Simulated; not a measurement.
# The substitutional impurity C_O in Li3VO4 (Pmn2_1) at charge −2

Wanted: the geometry of C_O at charge −2 in Li3VO4 (Pmn2_1), and the states that it brings. We take a cell of 64 host atoms with 1 O taken out and 1 C put in.

Calculated with an electronic-structure code; plane-wave PAW DFT, PBEsol and r2SCAN; relaxation and single points of a defect supercell at fixed charge in a uniform background.

Most raw output is cut from this account.

### 1. The structure

The cell holds 64 atoms: 24 Li, 8 V, 31 O and 1 C. Cell: a = 9.648 Å, b = 9.648 Å, c = 9.648 Å, α = 98.7°, β = 111.7°, γ = 118.7°. It derives from Li3VO4 (space group Pmn2_1). Nearest the centre at fractional (0.645, 0.668, 0.702): C52 at 0.00 Å, V32 at 1.72 Å, Li10 at 1.96 Å, Li16 at 1.98 Å, Li24 at 1.98 Å, O61 at 2.77 Å, O56 at 2.82 Å, O47 at 2.83 Å. The cell carries charge −2.

Known beforehand: the electronic dielectric constant, (3.25, 3.13, 3.33), and the static one, (6.65, 6.29, 7.70), computed on the host (DFPT, PBEsol).

The cell's shortest repeat is 9.6 Å.

### 2. Relaxation, PBEsol

Each atom starts 0.05 Å or so off its site in a random direction. Forces are taken at the zone centre alone. The cell holds 2 electrons more than the neutral one, with a uniform background that keeps it neutral on the whole.

The input, qm2.relax/input.yaml:

```yaml
crystal:
  lattice:
    - [-6.28601233, 5.41796059, 4.92165774]
    - [6.28601233, -5.41796059, 4.92165774]
    - [6.28601233, 5.41796059, -4.92165774]
  atoms:
    - { symbol: Li, position: [0.33914451, 0.12883346, 0.45779917] }
    - { symbol: Li, position: [0.33914451, 0.62883346, 0.95779917] }
    - { symbol: Li, position: [0.83914451, 0.12883346, 0.95779917] }
    - { symbol: Li, position: [0.83914451, 0.62883346, 0.45779917] }
    - { symbol: Li, position: [0.4210343, 0.38134534, 0.29220083] }
    - { symbol: Li, position: [0.4210343, 0.88134534, 0.79220083] }
    - { symbol: Li, position: [0.9210343, 0.38134534, 0.79220083] }
    - { symbol: Li, position: [0.9210343, 0.88134534, 0.29220083] }
[... 52 atom lines left out ...]
    - { symbol: O, position: [0.49050753, 0.32682813, 0.66367941] }
    - { symbol: O, position: [0.49050753, 0.82682813, 0.16367941] }
    - { symbol: O, position: [0.99050753, 0.32682813, 0.16367941] }
    - { symbol: O, position: [0.99050753, 0.82682813, 0.66367941] }
  supercell: [1, 1, 1]
  defects: [{ substitution: { at: 51, symbol: C } }]
total_charge: -2
basis:
  ecutwfc: 420
  xc_grid: 2
hamiltonian:
  xc: pbesol
kpoints:
  mp_grid: { grid: [1, 1, 1] }
scf:
  occupations: { method: fixed }
  max_iter: 80
output:
  forces: true
  charged_corrections: { epsilon: [3.25, 3.13, 3.33], static_epsilon: [6.65, 6.29, 7.7] }
relax:
  f_tol: 0.02
  max_steps: 80
  random_displacement: { amplitude: 0.05, seed: 8666 }
checkpoint:
  write: "../qm2.relax.run"
  compress: false
  write_wavefunctions: true
  write_every: 100000
```

The run is started by

```bash
> dft run input.yaml --threads 2 --pin off --max-ram 3768MiB --backend cpu --events-out ev --progress --plain --runs-dir out
```

Wall time 76 s (2 threads of Arm Neoverse V1, shared host); peak memory 0.93 GiB.

The steps of the relaxation:

```tsv
step	energy less that of the first step (eV)	largest force component (eV/Å)
1	0.0000	2.5405
2	-1.1041	1.3297
3	-1.6472	0.6217
4	-1.6956	0.2897
5	-1.7207	0.1188
6	-1.7291	0.1801
7	-1.7313	0.0734
8	-1.7317	0.0374
9	-1.7319	0.0122
```

The atoms that moved most (Å, from the sites as typed, ahead of the random displacement, the mean shift of all atoms taken out):

```tsv
atom	dx	dy	dz	length
Li13	-0.054	0.032	0.542	0.545
O61	-0.091	0.078	-0.135	0.180
C52	-0.048	0.024	-0.163	0.172
O47	-0.135	-0.013	0.004	0.136
O56	-0.035	0.127	0.022	0.134
Li5	0.086	0.088	0.022	0.125
Li12	-0.027	-0.115	0.010	0.119
Li4	0.063	0.011	-0.096	0.115
```

The largest force component ends at 0.0122 eV/Å, within the tolerance of 0.02 eV/Å. The energy fell by 1.73 eV, counted from the randomly displaced start.

Neighbours of C52 at the end:

```tsv
atom	distance (Å)
V32	1.724
Li10	2.003
Li24	2.020
Li16	2.057
Li13	2.257
O61	2.788
O56	2.911
O47	2.919
```

### 3. Levels and charges at this geometry

This run also reports how far each state near the gap is spread.

The input, qm2.point/input.yaml:

```yaml
crystal:
  checkpoint: "../qm2.relax.run"
  host: checkpoint
total_charge: -2
basis:
  ecutwfc: 420
  xc_grid: 2
hamiltonian:
  xc: pbesol
kpoints:
  mp_grid: { grid: [1, 1, 1] }
scf:
  occupations: { method: fermi_dirac, width: 0.01 }
  max_iter: 80
output:
  forces: true
  eigenvalues: true
  charged_corrections:
    epsilon: [3.25, 3.13, 3.33]
    static_epsilon: [6.65, 6.29, 7.7]
    defect_position: [0.645462, 0.66861, 0.702971]
  eigenstates: { localisation: true }
  populations: true
checkpoint:
  read: "../qm2.relax.run"
  write: "../qm2.point.run"
  compress: false
  write_wavefunctions: false
  write_every: 100000
```

It took 6.6 s on 2 threads; peak memory 0.87 GiB.

States next to the filling edge at the first k-point, on the run's own zero (eigenstates.tsv). The participation number counts the atoms that a state is spread over, of 64; bands count from 0.

```tsv
spin	band	energy (eV)	occupation	participation	largest share on	share
both	178	3.256	2.00	6.4	O61	0.26
both	179	3.287	2.00	5.9	O56	0.30
both	180	3.682	2.00	4.3	O47	0.32
both	181	5.774	2.00	3.2	C52	0.48
both	182	5.920	2.00	4.3	C52	0.43
both	183	6.035	2.00	4.0	C52	0.45
both	184	6.937	0.00	3.9	V31	0.48
both	185	6.956	0.00	3.6	V31	0.51
both	186	7.033	0.00	5.5	V30	0.39
both	187	7.047	0.00	4.8	V30	0.42
both	188	7.091	0.00	10.4	V25	0.19
```

Under PBEsol at the zone centre alone, the highest filled state is spread over 4 of 64 atoms, and the lowest empty one, 0.90 eV above it, is spread over 4 of 64 atoms.

Löwdin populations of the atoms near the centre, and their excess over far atoms of the same element, which can also hold differences between inequivalent host sites (the log counts sites from 0):

```tsv
atom	distance from the centre (Å)	electrons	excess
C52	0.17	5.233	-
V32	1.83	11.965	0.262
Li16	1.89	2.303	0.035
Li10	2.01	2.307	0.039
Li24	2.02	2.307	0.039
Li13	2.42	2.267	-0.001
O56	2.95	7.009	0.186
O61	2.96	6.984	0.161
```

### 4. Single point on the relaxed structure, r2SCAN

r2SCAN on the same structure is run to see how far the result rests on the functional, though not on the errors that semilocal functionals share. This run also reports how far each state near the gap is spread.

qm2.r2scan/input.yaml, as its differences from qm2.point/input.yaml of step 3:

```diff
@@ -5,6 +5,6 @@
 basis:
-  ecutwfc: 420
+  ecutwfc: 500
   xc_grid: 2
 hamiltonian:
-  xc: pbesol
+  xc: r2scan
 kpoints:
@@ -24,4 +24,3 @@
 checkpoint:
-  read: "../qm2.relax.run"
-  write: "../qm2.point.run"
+  write: "../qm2.r2scan.run"
   compress: false
```

Wall time 36 s (2 threads); peak memory 1.1 GiB.

Under r2SCAN at the zone centre alone the largest force component on this structure is 0.38 eV/Å, so it isn't at rest in these settings.

Under r2SCAN at the zone centre alone, the highest filled state is spread over 4 of 64 atoms, and the lowest empty one, 0.97 eV above it, is spread over 3 of 64 atoms.

From the caveats of place-levels on the PBEsol run of this state at the zone centre alone, each cut to its opening words:

- charge −2: how wide its charge is, is not read beside other atoms or cores, and a band state would take no correction
- charge −2: its only k-point is the zone centre, where a defect's energies can be off by tenths of an eV or more
- charge −2: the far atoms show a dipole or second moment of the defect's charge, for which the correction takes or leaves out 0.113 eV: further moments aren't read, and [...]

### 5. What came out

```yaml
charge: −2
total_moment: none, the run has no spin polarisation
energy_gained_in_the_first_finished_relaxation_of_this_state_as_set_up: 1.73 eV, from the randomly displaced start
largest_displacement_from_the_ideal_sites_pbesol: 0.55 Å
neighbours_of_c52_pbesol: V 1.72, Li 2.00, Li 2.02, Li 2.06, Li 2.26, O 2.79 Å
correction_by_place_levels_image_charge_and_alignment_pbesol: 1.26 eV
move_of_c52_off_its_site: 0.17 Å
highest_filled_state_at_the_first_k_point_pbesol_zone_centre_alone: spread over 4 of 64 atoms
lowest_empty_state_at_the_first_k_point_pbesol_zone_centre_alone: 0.90 eV above it, spread over 4 of 64 atoms
highest_filled_state_at_the_first_k_point_r2scan_zone_centre_alone: spread over 4 of 64 atoms
lowest_empty_state_at_the_first_k_point_r2scan_zone_centre_alone: 0.97 eV above it, spread over 3 of 64 atoms
```

At charge −2 the cell relaxes by 1.73 eV from its start (a figure that depends in part on that start) in its first finished relaxation; after the last one (PBEsol) atoms stand up to 0.55 Å from the ideal sites; at the first k-point (PBEsol, zone centre alone) the highest filled state is spread over 4 of 64 atoms and the lowest empty one lies 0.90 eV above it. place-levels (PBEsol) holds charge −2 at 0 μB, and puts (−1/−2) at 3.91 eV above the valence top, with a gap of 4.12 eV. The energy fell by 1.732 eV from the randomly displaced start; against the sites as typed, Li13 ends farthest off, by 0.55 Å, once the mean shift is taken out. Filled and empty levels lie under 1 eV apart, and no spin-polarised run was made, so a triplet could lie lower. Keep in mind (PBEsol results): sampling at the zone centre alone can move energies of charged and open-shell states by tenths of an eV or more in cells of this size; PBEsol makes the gap too small and tends to spread out bound carriers.

[Logs are printed without paths, hosts, clocks, repeated set-up lines and the standing remarks that a program may print on its own settings, such as how far it seeks lower states.]

[Hosts, paths, dates, database ids (printed as entryN), source tags and the programs' standing remarks are cut or masked in the printed files.]

[A defect's name tells the site on which it was built; relaxed atoms can leave that site.]

[For some hosts the program warned that the k-mesh of the response run may be too coarse for force constants and the static dielectric constant; such warnings are not shown here.]
